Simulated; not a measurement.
# Br_P in BP (F-43m), charge +1

One charge state (+1) of a substitutional impurity in BP (F-43m), run in a cell of 54 host atoms with 1 P taken out and 1 Br put in.

Main program and level: unnamed code; plane-wave PAW DFT, r2SCAN; relaxation and single points of a defect supercell at fixed charge in a uniform background.

## 1. The structure

The cell holds 54 atoms: 27 B, 26 P and 1 Br. Cell: a = 9.623 Å, b = 9.623 Å, c = 9.623 Å, α = 60.0°, β = 60.0°, γ = 60.0°. It derives from BP (space group F-43m). Nearest the centre at fractional (0.250, 0.583, 0.583): Br10 at 0.00 Å, B35 at 1.96 Å, B29 at 1.96 Å, B17 at 1.96 Å, B33 at 1.96 Å, P28 at 3.21 Å, P14 at 3.21 Å, P6 at 3.21 Å. The cell carries charge +1.

The host's dielectric constants go in as inputs: 9.31 for the electrons alone, 9.42 with the ions, computed on the host (DFPT, PBEsol, on the r2SCAN cell), and a cell off the functional's own equilibrium shifts the ionic part.

The cell's shortest repeat is 9.6 Å.

Spin is on, and the cell's moment is fixed at 1 μB.

## 2. Relaxation, r2SCAN

Random displacements of about 0.05 Å break the site symmetry at the start, so that the relaxation can reach a distorted minimum if there is one. Forces are taken on a 2×2×2 shifted mesh. The cell holds 1 electron fewer than the neutral one, with a uniform background that keeps it neutral on the whole. The electron count is odd, so at least one spin is unpaired; this run locks the moment at 1 μB.

qp1_M1.relax/input.yaml

```yaml
crystal:
  lattice:
    - [0.0, 6.80455623, 6.80455623]
    - [6.80455623, 0.0, 6.80455623]
    - [6.80455623, 6.80455623, 0.0]
  atoms:
    - { symbol: B, position: [0.0, 0.0, 0.0] }
    - { symbol: P, position: [0.25, 0.25, 0.25] }
    - { symbol: B, position: [0.0, 0.0, 0.33333333] }
    - { symbol: P, position: [0.25, 0.25, 0.58333333] }
    - { symbol: B, position: [0.0, 0.0, 0.66666667] }
    - { symbol: P, position: [0.25, 0.25, 0.91666667] }
    - { symbol: B, position: [0.0, 0.33333333, 0.0] }
    - { symbol: P, position: [0.25, 0.58333333, 0.25] }
    - { symbol: B, position: [0.0, 0.33333333, 0.33333333] }
    - { symbol: Br, position: [0.25, 0.58333333, 0.58333333] }
    - { symbol: B, position: [0.0, 0.33333333, 0.66666667] }
    - { symbol: P, position: [0.25, 0.58333333, 0.91666667] }
    - { symbol: B, position: [0.0, 0.66666667, 0.0] }
    - { symbol: P, position: [0.25, 0.91666667, 0.25] }
    - { symbol: B, position: [0.0, 0.66666667, 0.33333333] }
    - { symbol: P, position: [0.25, 0.91666667, 0.58333333] }
    - { symbol: B, position: [0.0, 0.66666667, 0.66666667] }
    - { symbol: P, position: [0.25, 0.91666667, 0.91666667] }
    - { symbol: B, position: [0.33333333, 0.0, 0.0] }
    - { symbol: P, position: [0.58333333, 0.25, 0.25] }
    - { symbol: B, position: [0.33333333, 0.0, 0.33333333] }
    - { symbol: P, position: [0.58333333, 0.25, 0.58333333] }
    - { symbol: B, position: [0.33333333, 0.0, 0.66666667] }
    - { symbol: P, position: [0.58333333, 0.25, 0.91666667] }
    - { symbol: B, position: [0.33333333, 0.33333333, 0.0] }
    - { symbol: P, position: [0.58333333, 0.58333333, 0.25] }
    - { symbol: B, position: [0.33333333, 0.33333333, 0.33333333] }
    - { symbol: P, position: [0.58333333, 0.58333333, 0.58333333] }
    - { symbol: B, position: [0.33333333, 0.33333333, 0.66666667] }
    - { symbol: P, position: [0.58333333, 0.58333333, 0.91666667] }
    - { symbol: B, position: [0.33333333, 0.66666667, 0.0] }
    - { symbol: P, position: [0.58333333, 0.91666667, 0.25] }
    - { symbol: B, position: [0.33333333, 0.66666667, 0.33333333] }
    - { symbol: P, position: [0.58333333, 0.91666667, 0.58333333] }
    - { symbol: B, position: [0.33333333, 0.66666667, 0.66666667] }
    - { symbol: P, position: [0.58333333, 0.91666667, 0.91666667] }
    - { symbol: B, position: [0.66666667, 0.0, 0.0] }
    - { symbol: P, position: [0.91666667, 0.25, 0.25] }
    - { symbol: B, position: [0.66666667, 0.0, 0.33333333] }
    - { symbol: P, position: [0.91666667, 0.25, 0.58333333] }
    - { symbol: B, position: [0.66666667, 0.0, 0.66666667] }
    - { symbol: P, position: [0.91666667, 0.25, 0.91666667] }
    - { symbol: B, position: [0.66666667, 0.33333333, 0.0] }
    - { symbol: P, position: [0.91666667, 0.58333333, 0.25] }
    - { symbol: B, position: [0.66666667, 0.33333333, 0.33333333] }
    - { symbol: P, position: [0.91666667, 0.58333333, 0.58333333] }
    - { symbol: B, position: [0.66666667, 0.33333333, 0.66666667] }
    - { symbol: P, position: [0.91666667, 0.58333333, 0.91666667] }
    - { symbol: B, position: [0.66666667, 0.66666667, 0.0] }
    - { symbol: P, position: [0.91666667, 0.91666667, 0.25] }
    - { symbol: B, position: [0.66666667, 0.66666667, 0.33333333] }
    - { symbol: P, position: [0.91666667, 0.91666667, 0.58333333] }
    - { symbol: B, position: [0.66666667, 0.66666667, 0.66666667] }
    - { symbol: P, position: [0.91666667, 0.91666667, 0.91666667] }
  host:
    repeats: [3, 3, 3]
    atoms:
      - { symbol: B, position: [0.0, 0.0, 0.0] }
      - { symbol: P, position: [0.75, 0.75, 0.75] }
total_charge: 1
basis:
  ecutwfc: 500
  xc_grid: 2
hamiltonian:
  xc: r2scan
  pseudopotentials: { kind: paw, paw: { folder: soft_1 } }
kpoints:
  mp_grid: { grid: [2, 2, 2], shift: [0.5, 0.5, 0.5] }
magnetization:
  spin_polarized: true
  initial_magnetization: 1
  spin_locking: { lock_magnetization: hard }
scf:
  occupations: { method: fixed }
  max_iter: 100
output:
  forces: true
  charged_corrections:
    epsilon: 9.31
    static_epsilon: 9.42
    defect_position: [0.25, 0.583333, 0.583333]
relax:
  f_tol: 0.02
  max_steps: 80
  random_displacement: { amplitude: 0.05, seed: 2651 }
checkpoint:
  write: "../qp1_M1.relax.run"
  compress: false
  write_wavefunctions: true
  write_every: 100000
```

The run is started by

```sh
$ dft run input.yaml --threads 4 --pin off --max-ram 7536MiB --backend cpu --events-out ev --progress --plain --runs-dir out
```

Numbers of over 12 decimals in the logs are rounded to 6 here.

The program printed:

```text
[... repeated set-up lines and file paths are left out, and long positions are rounded to six places ...]
Warning: This run holds its total moment fixed (magnetization.spin_locking.lock_magnetization: hard) and mixes its density by anderson or broyden (scf.mixing.algorithm, typed or taken by auto). [...]
Engine: dft, aarch64-unknown-linux-gnu
Pseudopotentials: kind: paw
Pseudopotential: B, paw, valence charge 3, recommended cutoff 500 eV (meta_gga), soft_1/B.paw
Pseudopotential: P, paw, valence charge 5, recommended cutoff 500 eV (meta_gga), soft_1/P.paw
Pseudopotential: Br, paw, valence charge 7, recommended cutoff 500 eV (meta_gga), soft_1/Br.paw
Functional definition: r2SCAN
  parameter k0 = 0.174
  parameter k1 = 0.065
  parameter a1 = 4.9479
  exchange = r2scan_x(k0 = k0, k1 = k1, a1 = a1)
  correlation = r2scan_c
Crystal: 54 atoms, lattice volume = 630.129 Å³
Basis set: ecut = 500 eV, 16049 PW (Γ), exchange–correlation on 144×144×144 points (8 copies of the dense FFT grid, shifted against one another)
Bands: 163, of which v1, the nominal top of the filled ones, is band 109 counted from 1 (108 counted from 0)
Symmetry: 1 space group operations
k-points: 4 of 8 (time reversal used)
Non-local potential: B, projectors of the file, l = 0: 2, l = 1: 2, l = 2: 1
Non-local potential: P, projectors of the file, l = 0: 2, l = 1: 2, l = 2: 1
Non-local potential: Br, projectors of the file, l = 0: 2, l = 1: 2, l = 2: 2
PAW form: soft (Blöchl's): semilocal exchange-correlation on the pseudo side does not see the compensation charge
PAW frozen core: B, regenerated for the run's functional (the file was generated under x = pbe(κ = 0.804, μ = 0.219515), c = pbe(β = 0.066725))
PAW frozen core: P, regenerated for the run's functional (the file was generated under x = pbe(κ = 0.804, μ = 0.219515), c = pbe(β = 0.066725))
PAW frozen core: Br, regenerated for the run's functional (the file was generated under x = pbe(κ = 0.804, μ = 0.219515), c = pbe(β = 0.066725))
PAW one-centre angular grid: B, 302 points (default); XC on 223 of its mesh's 2233 points in the sphere
PAW one-centre angular grid: P, 302 points (default); XC on 160 Gauss nodes
PAW one-centre angular grid: Br, 302 points (default); XC on 160 Gauss nodes
Initial density: superposition of atomic densities (chi_scale 0.1, normalization cell, long waves kept (reshape's long-wave potential 0.28 eV rms))
Starting moments: Σ|m| = 1 μB on 54 of 54 sites
Initial wavefunctions: pseudopotential atomic-orbital guess
Functional: x = r2scan, c = r2scan; τ floored in thin density (d = 2e-4 eV/Å³)
SCF iter   1: F=—  HF=-26804.292621 eV  |F-HF|=—  |Δ(HF+E_count)|=         —  Δρ=4.50e-2 (↑4.45e-2 ↓4.50e-2)  dr2=7.82e1  dr2_τ=1.47e0  dr2_m=1.77e-3  M=1.000 μB ∫|m|=1.000 μB  β_m=1.20  ethr=3.10e-3  ⟨swp⟩=5.8  Hψ=4659  notcnv=0  defer=398
preconditioner: auto → Resta (q_TF=auto, 2.284 Å⁻¹)  ε∞=4.4  [insulator: Δε(μ)=0.046 eV  Ē_g=11.754 eV  n_scr=136 (ndim 8)  ℏωp=21.8 eV  f_vac=0.000  ε∞_Penn≈4.4]
spin=Collinear: Resta preconditioning applied to the charge; magnetization (m = ρ↑ − ρ↓) channel mixes plain (no charge-response kernel on spin).
SCF iter   2: F=—  HF=-26792.703458 eV  |F-HF|=—  |Δ(HF+E_count)|=    1.16e1  Δρ=3.06e-2 (↑3.05e-2 ↓3.06e-2)  dr2=3.29e1  dr2_τ=5.24e-2  dr2_m=6.06e-4  M=1.000 μB ∫|m|=1.007 μB  β_m=1.20  ethr=3.10e-3  ⟨swp⟩=3.8  Hψ=2337  notcnv=0  defer=404  κ⁻¹=1.0e0(r=1)
SCF iter   3: F=—  HF=-26786.579433 eV  |F-HF|=—  |Δ(HF+E_count)|=    6.12e0  Δρ=1.10e-2 (↑1.10e-2 ↓1.09e-2)  dr2=2.94e0  dr2_τ=1.55e-2  dr2_m=3.53e-3  M=1.000 μB ∫|m|=1.046 μB  β_m=1.20  ethr=3.10e-3  ⟨swp⟩=5.0  Hψ=3211  notcnv=0  defer=409  κ⁻¹=4.1e-2(r=2)
SCF iter   4: F=—  HF=-26786.433987 eV  |F-HF|=—  |Δ(HF+E_count)|=   1.45e-1  Δρ=6.59e-3 (↑6.59e-3 ↓6.58e-3)  dr2=1.20e0  dr2_τ=4.87e-3  dr2_m=2.63e-4  M=1.000 μB ∫|m|=1.059 μB  β_m=1.20  ethr=1.35e-3  ⟨swp⟩=3.5  Hψ=1634  notcnv=0  defer=416  κ⁻¹=5.8e-3(r=3)
SCF iter   5: F=—  HF=-26786.386234 eV  |F-HF|=—  |Δ(HF+E_count)|=   4.78e-2  Δρ=1.79e-3 (↑1.79e-3 ↓1.57e-3)  dr2=1.88e-1  dr2_τ=1.60e-3  dr2_m=2.23e-3  M=1.000 μB ∫|m|=1.090 μB  β_m=1.20  ethr=5.55e-4  ⟨swp⟩=4.0  Hψ=2076  notcnv=0  defer=417  κ⁻¹=3.6e-4(r=4)
SCF iter   6: F=—  HF=-26786.361616 eV  |F-HF|=—  |Δ(HF+E_count)|=   2.46e-2  Δρ=1.02e-3 (↑1.02e-3 ↓9.80e-4)  dr2=2.67e-2  dr2_τ=2.26e-4  dr2_m=1.40e-4  M=1.000 μB ∫|m|=1.070 μB  β_m=1.20  ethr=8.68e-5  ⟨swp⟩=4.0  Hψ=1891  notcnv=0  defer=420  κ⁻¹=1.8e-4(r=5)
SCF iter   7: F=—  HF=-26786.365980 eV  |F-HF|=—  |Δ(HF+E_count)|=   4.36e-3  Δρ=3.99e-4 (↑3.93e-4 ↓3.99e-4)  dr2=2.01e-3  dr2_τ=6.70e-5  dr2_m=5.93e-5  M=1.000 μB ∫|m|=1.057 μB  β_m=1.20  ethr=1.23e-5  ⟨swp⟩=3.6  Hψ=1825  notcnv=0  defer=420  κ⁻¹=3.0e-5(r=6)
SCF iter   8: F=—  HF=-26786.366993 eV  |F-HF|=—  |Δ(HF+E_count)|=   1.01e-3  Δρ=2.56e-4 (↑2.56e-4 ↓2.42e-4)  dr2=9.25e-4  dr2_τ=1.74e-5  dr2_m=1.37e-5  M=1.000 μB ∫|m|=1.059 μB  β_m=1.20  ethr=9.27e-7  ⟨swp⟩=2.1  Hψ=2079  notcnv=0  defer=420  κ⁻¹=6.6e-6(r=7)
SCF iter   9: F=—  HF=-26786.367414 eV  |F-HF|=—  |Δ(HF+E_count)|=   4.21e-4  Δρ=8.81e-5 (↑8.37e-5 ↓8.81e-5)  dr2=9.24e-5  dr2_τ=1.51e-6  dr2_m=3.46e-6  M=1.000 μB ∫|m|=1.062 μB  β_m=1.20  ethr=4.26e-7  ⟨swp⟩=2.2  Hψ=1793  notcnv=0  defer=420  κ⁻¹=1.6e-6(r=8)
SCF iter  10: F=—  HF=-26786.367491 eV  |F-HF|=—  |Δ(HF+E_count)|=   7.74e-5  Δρ=1.92e-5 (↑1.92e-5 ↓1.85e-5)  dr2=4.82e-6  dr2_τ=1.94e-7  dr2_m=5.99e-7  M=1.000 μB ∫|m|=1.061 μB  β_m=1.20  ethr=4.61e-9  ⟨swp⟩=3.2  Hψ=4356  notcnv=0  κ⁻¹=4.0e-7(r=8)
SCF iter  11: F=-26786.367492 eV  HF=-26786.367493 eV  |F-HF|=1.91e-6  |Δ(HF+E_count)|=   2.24e-6  Δρ=9.70e-6 (↑9.70e-6 ↓9.28e-6)  dr2=2.16e-6  dr2_τ=7.30e-8  dr2_m=2.01e-8  M=1.000 μB ∫|m|=1.061 μB  ethr=2.22e-9  ⟨swp⟩=4.8  Hψ=3837  notcnv=0
SCF 1 converged in 11 iterations: F = -26786.367492 eV  dr2 = 2.16e-6
  greatest PAW one-centre occupation: 0.933 electrons in one spin orbital (limit 2), on the Br atom at site 9 (counted from 0), in its partial waves of l = 0
relax step   1: F+E_penalty+E_count = -26786.36749157 eV  Δ(F+E_penalty+E_count) = +0.000e0 eV  max|allowed force component| = 2.422e0 eV/Å  Δτ_max = 0.0000 Å  (11 SCF iters, dr2 threshold 1.00e-5 eV, accepted)
[... the SCF cycles and remarks between the steps are left out from here to the last step ...]
relax step   2: F+E_penalty+E_count = -26788.43753793 eV  Δ(F+E_penalty+E_count) = -2.070e0 eV  max|allowed force component| = 1.225e0 eV/Å  Δτ_max = 0.1431 Å  (8 SCF iters, dr2 threshold 1.00e-4 eV, accepted)
[...]
SCF iter   2: F=—  HF=-26789.088181 eV  |F-HF|=—  |Δ(HF+E_count)|=   1.90e-4  Δρ=2.38e-5 (↑2.37e-5 ↓2.38e-5)  dr2=1.90e-5  dr2_τ=2.68e-8  dr2_m=5.36e-8  M=1.000 μB ∫|m|=1.099 μB  β_m=1.20  ethr=1.81e-8  ⟨swp⟩=2.0  Hψ=2236  notcnv=0  defer=402  κ⁻¹=1.0e0(r=1)
SCF iter   3: F=—  HF=-26789.088179 eV  |F-HF|=—  |Δ(HF+E_count)|=   2.56e-6  Δρ=1.24e-5 (↑1.23e-5 ↓1.24e-5)  dr2=3.58e-6  dr2_τ=9.20e-9  dr2_m=1.55e-8  M=1.000 μB ∫|m|=1.099 μB  β_m=1.20  ethr=8.74e-9  ⟨swp⟩=2.0  Hψ=1783  notcnv=0  defer=402  κ⁻¹=2.5e-1(r=2)
SCF iter   4: F=—  HF=-26789.088179 eV  |F-HF|=—  |Δ(HF+E_count)|=   1.29e-7  Δρ=6.23e-6 (↑6.23e-6 ↓5.24e-6)  dr2=6.96e-7  dr2_τ=2.71e-9  dr2_m=1.40e-8  M=1.000 μB ∫|m|=1.099 μB  β_m=1.20  ethr=1.65e-9  ⟨swp⟩=2.5  Hψ=1798  notcnv=0  defer=402  κ⁻¹=6.7e-3(r=3)
SCF iter   5: F=—  HF=-26789.088179 eV  |F-HF|=—  |Δ(HF+E_count)|=   2.99e-8  Δρ=2.76e-6 (↑2.07e-6 ↓2.76e-6)  dr2=1.10e-7  dr2_τ=8.35e-10  dr2_m=6.25e-9  M=1.000 μB ∫|m|=1.099 μB  β_m=1.20  ethr=3.21e-10  ⟨swp⟩=2.5  Hψ=1798  notcnv=0  defer=402  κ⁻¹=1.9e-3(r=4)
SCF iter   6: F=—  HF=-26789.088179 eV  |F-HF|=—  |Δ(HF+E_count)|=   5.54e-8  Δρ=9.55e-7 (↑9.19e-7 ↓9.55e-7)  dr2=2.03e-8  dr2_τ=2.14e-10  dr2_m=1.15e-9  M=1.000 μB ∫|m|=1.099 μB  β_m=1.20  ethr=4.61e-11  ⟨swp⟩=4.5  Hψ=3715  notcnv=0  κ⁻¹=6.9e-4(r=5)
SCF iter   7: F=-26789.088179 eV  HF=-26789.088179 eV  |F-HF|=2.22e-10  |Δ(HF+E_count)|=   8.91e-9  Δρ=6.09e-7 (↑6.09e-7 ↓5.87e-7)  dr2=9.27e-9  dr2_τ=4.00e-11  dr2_m=4.59e-11  M=1.000 μB ∫|m|=1.099 μB  ethr=9.34e-12  ⟨swp⟩=3.5  Hψ=3076  notcnv=0
SCF 7 converged in 7 iterations: F = -26789.088179 eV  dr2 = 9.27e-9
relax step   7: F+E_penalty+E_count = -26789.08817882 eV  Δ(F+E_penalty+E_count) = -8.094e-5 eV  max|allowed force component| = 6.156e-3 eV/Å  Δτ_max = 0.0023 Å  (7 SCF iters, accepted)
NSCF: frozen V_eff on 4 k-points
the band table was solved once a step of the walk had ended and its energy, with any forces and stress, was formed, with the checks that follow a solve (8051 applications of the Hamiltonian). They found nothing against the state; [...]
iter 1 solved again at ethr=4.26e-12 eV; its pass at ethr=3.10e-3 eV (dr2=9.24e-9 eV) is discarded
SCF iter   1: F=—  HF=-26789.088179 eV  |F-HF|=—  |Δ(HF+E_count)|=         —  Δρ=6.09e-7 (↑6.09e-7 ↓5.87e-7)  dr2=9.26e-9  dr2_τ=4.00e-11  dr2_m=4.62e-11  M=1.000 μB ∫|m|=1.099 μB  β_m=1.20  ethr=4.26e-12  ⟨swp⟩=1.0  Hψ=3640  notcnv=0
SCF iter   2: F=-26789.088179 eV  HF=-26789.088179 eV  |F-HF|=5.46e-10  |Δ(HF+E_count)|=  7.46e-10  Δρ=4.48e-7 (↑4.48e-7 ↓4.44e-7)  dr2=5.15e-9  dr2_τ=2.17e-11  dr2_m=2.87e-12  M=1.000 μB ∫|m|=1.099 μB  ethr=4.26e-12  ⟨swp⟩=2.4  Hψ=2207  notcnv=0
SCF 8 converged in 2 iterations: F = -26789.088179 eV  dr2 = 5.15e-9
NSCF: frozen V_eff on 4 k-points
the band table was solved once a step of the walk had ended and its energy, with any forces and stress, was formed, with the checks that follow a solve (4878 applications of the Hamiltonian). They found nothing against the state; [...]
SCF converged after 2 iterations
Stability not checked: this state was not tested for a lower state beside it, because the mixer in use, unlike msr1, does not test its closes by its own steps (another_mixer; see scf.mixing.algorithm and scf.lower_state_search)
Magnetization: 1.0000 μB (109.0000 up, 108.0000 down)
Absolute magnetization: 1.1026 μB (∫|ρ↑−ρ↓|, with the PAW one-centre terms)
Spin contamination: 0.0053 ħ² per cell (⟨S²⟩ above its minimum at these occupations)
Per-site moments (μB) at R_I (Å): [(0.00111175, 0.808580), (0.0011972, 0.809761), (0.00487228, 0.808736), [... 51 left out ...]
Free energy (F): -26789.088179 eV
Harris-Foulkes:  -26789.088179 eV  (|F-HF|=5.46e-10)
Internal energy: -26789.088179 eV  (E = F + TS)
E sigma→0 (E₀):  -26789.088179 eV
Fermi energy:    10.500496 (↑ 10.548181, ↓ 8.994435) eV
--- Per-component energies (eV) ---
  E_band       = 513.387288
  E_kinetic    = 3311.036522
  E_local      = -1701.661375  (includes V_loc(G=0)·N_el)
  E_nonlocal   = 1071.383034
  E_hartree    = 477.369250
  E_xc         = -2847.509287
  E_vxc        = -2984.400693  (∫ρ·V_xc dr)
  E_paw        = -19202.557320  (= ΣΔE_a)
  E_vpaw       = -273.142426  (= ΣTr[D̂ρ^β])
  E_aug_tail   = 0.000006  (compensation charges beyond the density's cutoff)
  E_vtau       = 135.433671  (kinetic-family band-sum trace: ∫τ·v_τ [+ j·A + Jᵃ·Aᵃ] dr)
  E_ewald      = -7894.130977
  E_core_change = -3.018032  (= ΣΔE_core)
  E_smearing   = -0.000000  (= −TS)
  E_closure    = -0.000000  (closes the sum)
  E_deformation_potential = 16.299266  (in the stress; not in F)
  Σ components = -26789.088179   (vs F -26789.088179, Δ=0.00e0)
--- Forces (eV/Å), atoms counted from 1 ---
  atom   1  B     -0.00037093     0.00038200     0.00111724
  atom   2  P      0.00072945    -0.00006596     0.00126230
  [... 5 atoms left out ...]
  atom   8  P     -0.00157287     0.00008767     0.00028578
  [... 1 atom left out ...]
  atom  10  Br     0.00548489    -0.00370824    -0.00286001
  [... 3 atoms left out ...]
  atom  14  P     -0.00195898     0.00139846    -0.00019516
  [... 1 atom left out ...]
  atom  16  P      0.00043627     0.00237971     0.00086040
  atom  17  B     -0.00510482     0.00614160     0.00544440
  [... 4 atoms left out ...]
  atom  22  P      0.00236242    -0.00178744    -0.00009546
  [... 3 atoms left out ...]
  atom  26  P      0.00190398    -0.00044504    -0.00225340
  [... 2 atoms left out ...]
  atom  29  B     -0.00202790     0.00535769    -0.00403976
  [... 3 atoms left out ...]
  atom  33  B     -0.00303825    -0.00413493     0.00422301
  [... 1 atom left out ...]
  atom  35  B      0.00127824     0.00132930    -0.00052456
  [... 19 atoms left out ...]
  max |Σ_I F_I| component: 3.15e-3 eV/Å
--- Charged-cell corrections in eV (Makov–Payne, q = +1.000 e, ε = 9.420) ---
  F (periodic)     = -26789.088179  (uncorrected; the corrections below are reported, never added to it)
  E_corr1          = +0.257494  (monopole, q²α_M/2εL)
  F Makov-Payne    = -26788.830685  (F + E_corr1; no measured alignment; for a localised charge, not one spread in a band: unchecked)
  no potential alignment in this run, which stands beside a crystal: run the host's input off dft write-host-input, and read the two finished runs by dft place-levels (neither reads a slab, a wire or a sheet, whose cell leaves a vacuum)
--- Band table (eV; the first three rows and the last of 8) ---
  k-point 0 ↑: bands = ["-9.7362", "-6.6947", "-5.7669", "-5.2214", [... 155 left out ...] "15.5326", "15.8398", "15.8407", "16.6347"]
  k-point 1 ↑: bands = ["-9.7340", "-6.4187", "-6.0824", "-5.7233", [... 155 left out ...] "15.6725", "15.7279", "15.7892", "15.8784"]
  [... further k-points left out ...]
--- Relaxed structure (7 steps of the walk, 7 accepted, 0 SCFs on fresh bases) ---
  F+E_penalty+E_count = -26789.08817882 eV   max|allowed force component| = 6.156e-3 eV/Å
  atoms:
    - { symbol: B, position: [-0.000227, 0.000737, 0.000312] }
    - { symbol: P, position: [0.249900, 0.250699, 0.250268] }
    [... 5 atoms left out ...]
    - { symbol: P, position: [0.249505, 0.583417, 0.247753] }
    [... 1 atom left out ...]
    - { symbol: Br, position: [0.250425, 0.583964, 0.583545] }
    [... 3 atoms left out ...]
    - { symbol: P, position: [0.249328, 0.921133, 0.247726] }
    [... 1 atom left out ...]
    - { symbol: P, position: [0.248972, 0.920649, 0.582437] }
    - { symbol: B, position: [-0.035215, 0.679825, 0.679381] }
    [... 4 atoms left out ...]
    - { symbol: P, position: [0.587262, 0.248129, 0.582794] }
    [... 3 atoms left out ...]
    - { symbol: P, position: [0.587261, 0.583230, 0.247700] }
    [... 2 atoms left out ...]
    - { symbol: B, position: [0.345739, 0.299355, 0.679133] }
    [... 3 atoms left out ...]
    - { symbol: B, position: [0.345736, 0.679574, 0.298931] }
    [... 1 atom left out ...]
    - { symbol: B, position: [0.342539, 0.676367, 0.675913] }
    [... 19 atoms left out ...]
```

The job ended after 7.8 min (4 threads of Arm Neoverse V1, shared host; peak memory 3.6 GiB; 31 min of CPU time).

The steps of the relaxation:

```csv
step,energy less that of the first step (eV),largest force component (eV/Å)
1,0.0000,2.4223
2,-2.0700,1.2251
3,-2.6985,0.2681
4,-2.7108,0.2481
5,-2.7203,0.0302
6,-2.7206,0.0238
7,-2.7207,0.0062
```

The atoms that moved most (Å, from the sites as typed, ahead of the random displacement, the mean shift of all atoms taken out):

```csv
atom,dx,dy,dz,length
B17,0.171,-0.154,-0.154,0.277
B29,-0.151,0.168,-0.151,0.272
B33,-0.151,-0.151,0.168,0.272
B35,0.124,0.124,0.125,0.215
P22,-0.021,0.022,0.010,0.032
P26,-0.021,0.010,0.022,0.032
P52,0.022,-0.021,0.010,0.032
P48,0.022,0.010,-0.021,0.032
```

The largest force component ends at 0.0062 eV/Å, within the tolerance of 0.02 eV/Å. The energy fell by 2.72 eV, counted from the randomly displaced start.

Neighbours of Br10 at the end:

```
atom  distance (Å)
 B35         2.176
 B29         2.236
 B33         2.236
 B17         2.244
 P28         3.226
 P12         3.228
 P16         3.228
 P22         3.237
 P26         3.237
  P6         3.238
 P14         3.238
  P4         3.238
  P8         3.238
 P48         3.240
 P52         3.240
 P46         3.240
```

[end of part 1 of 2]

[Logs are printed without paths, hosts, clocks, repeated set-up lines and the standing remarks that a program may print on its own settings, such as how far it seeks lower states.]

[Hosts, paths, dates, database ids (printed as entryN), source tags and the programs' standing remarks are cut or masked in the printed files.]

[A defect's name tells the site on which it was built; relaxed atoms can leave that site.]

[For some hosts the program warned that the k-mesh of the response run may be too coarse for force constants and the static dielectric constant; such warnings are not shown here.]
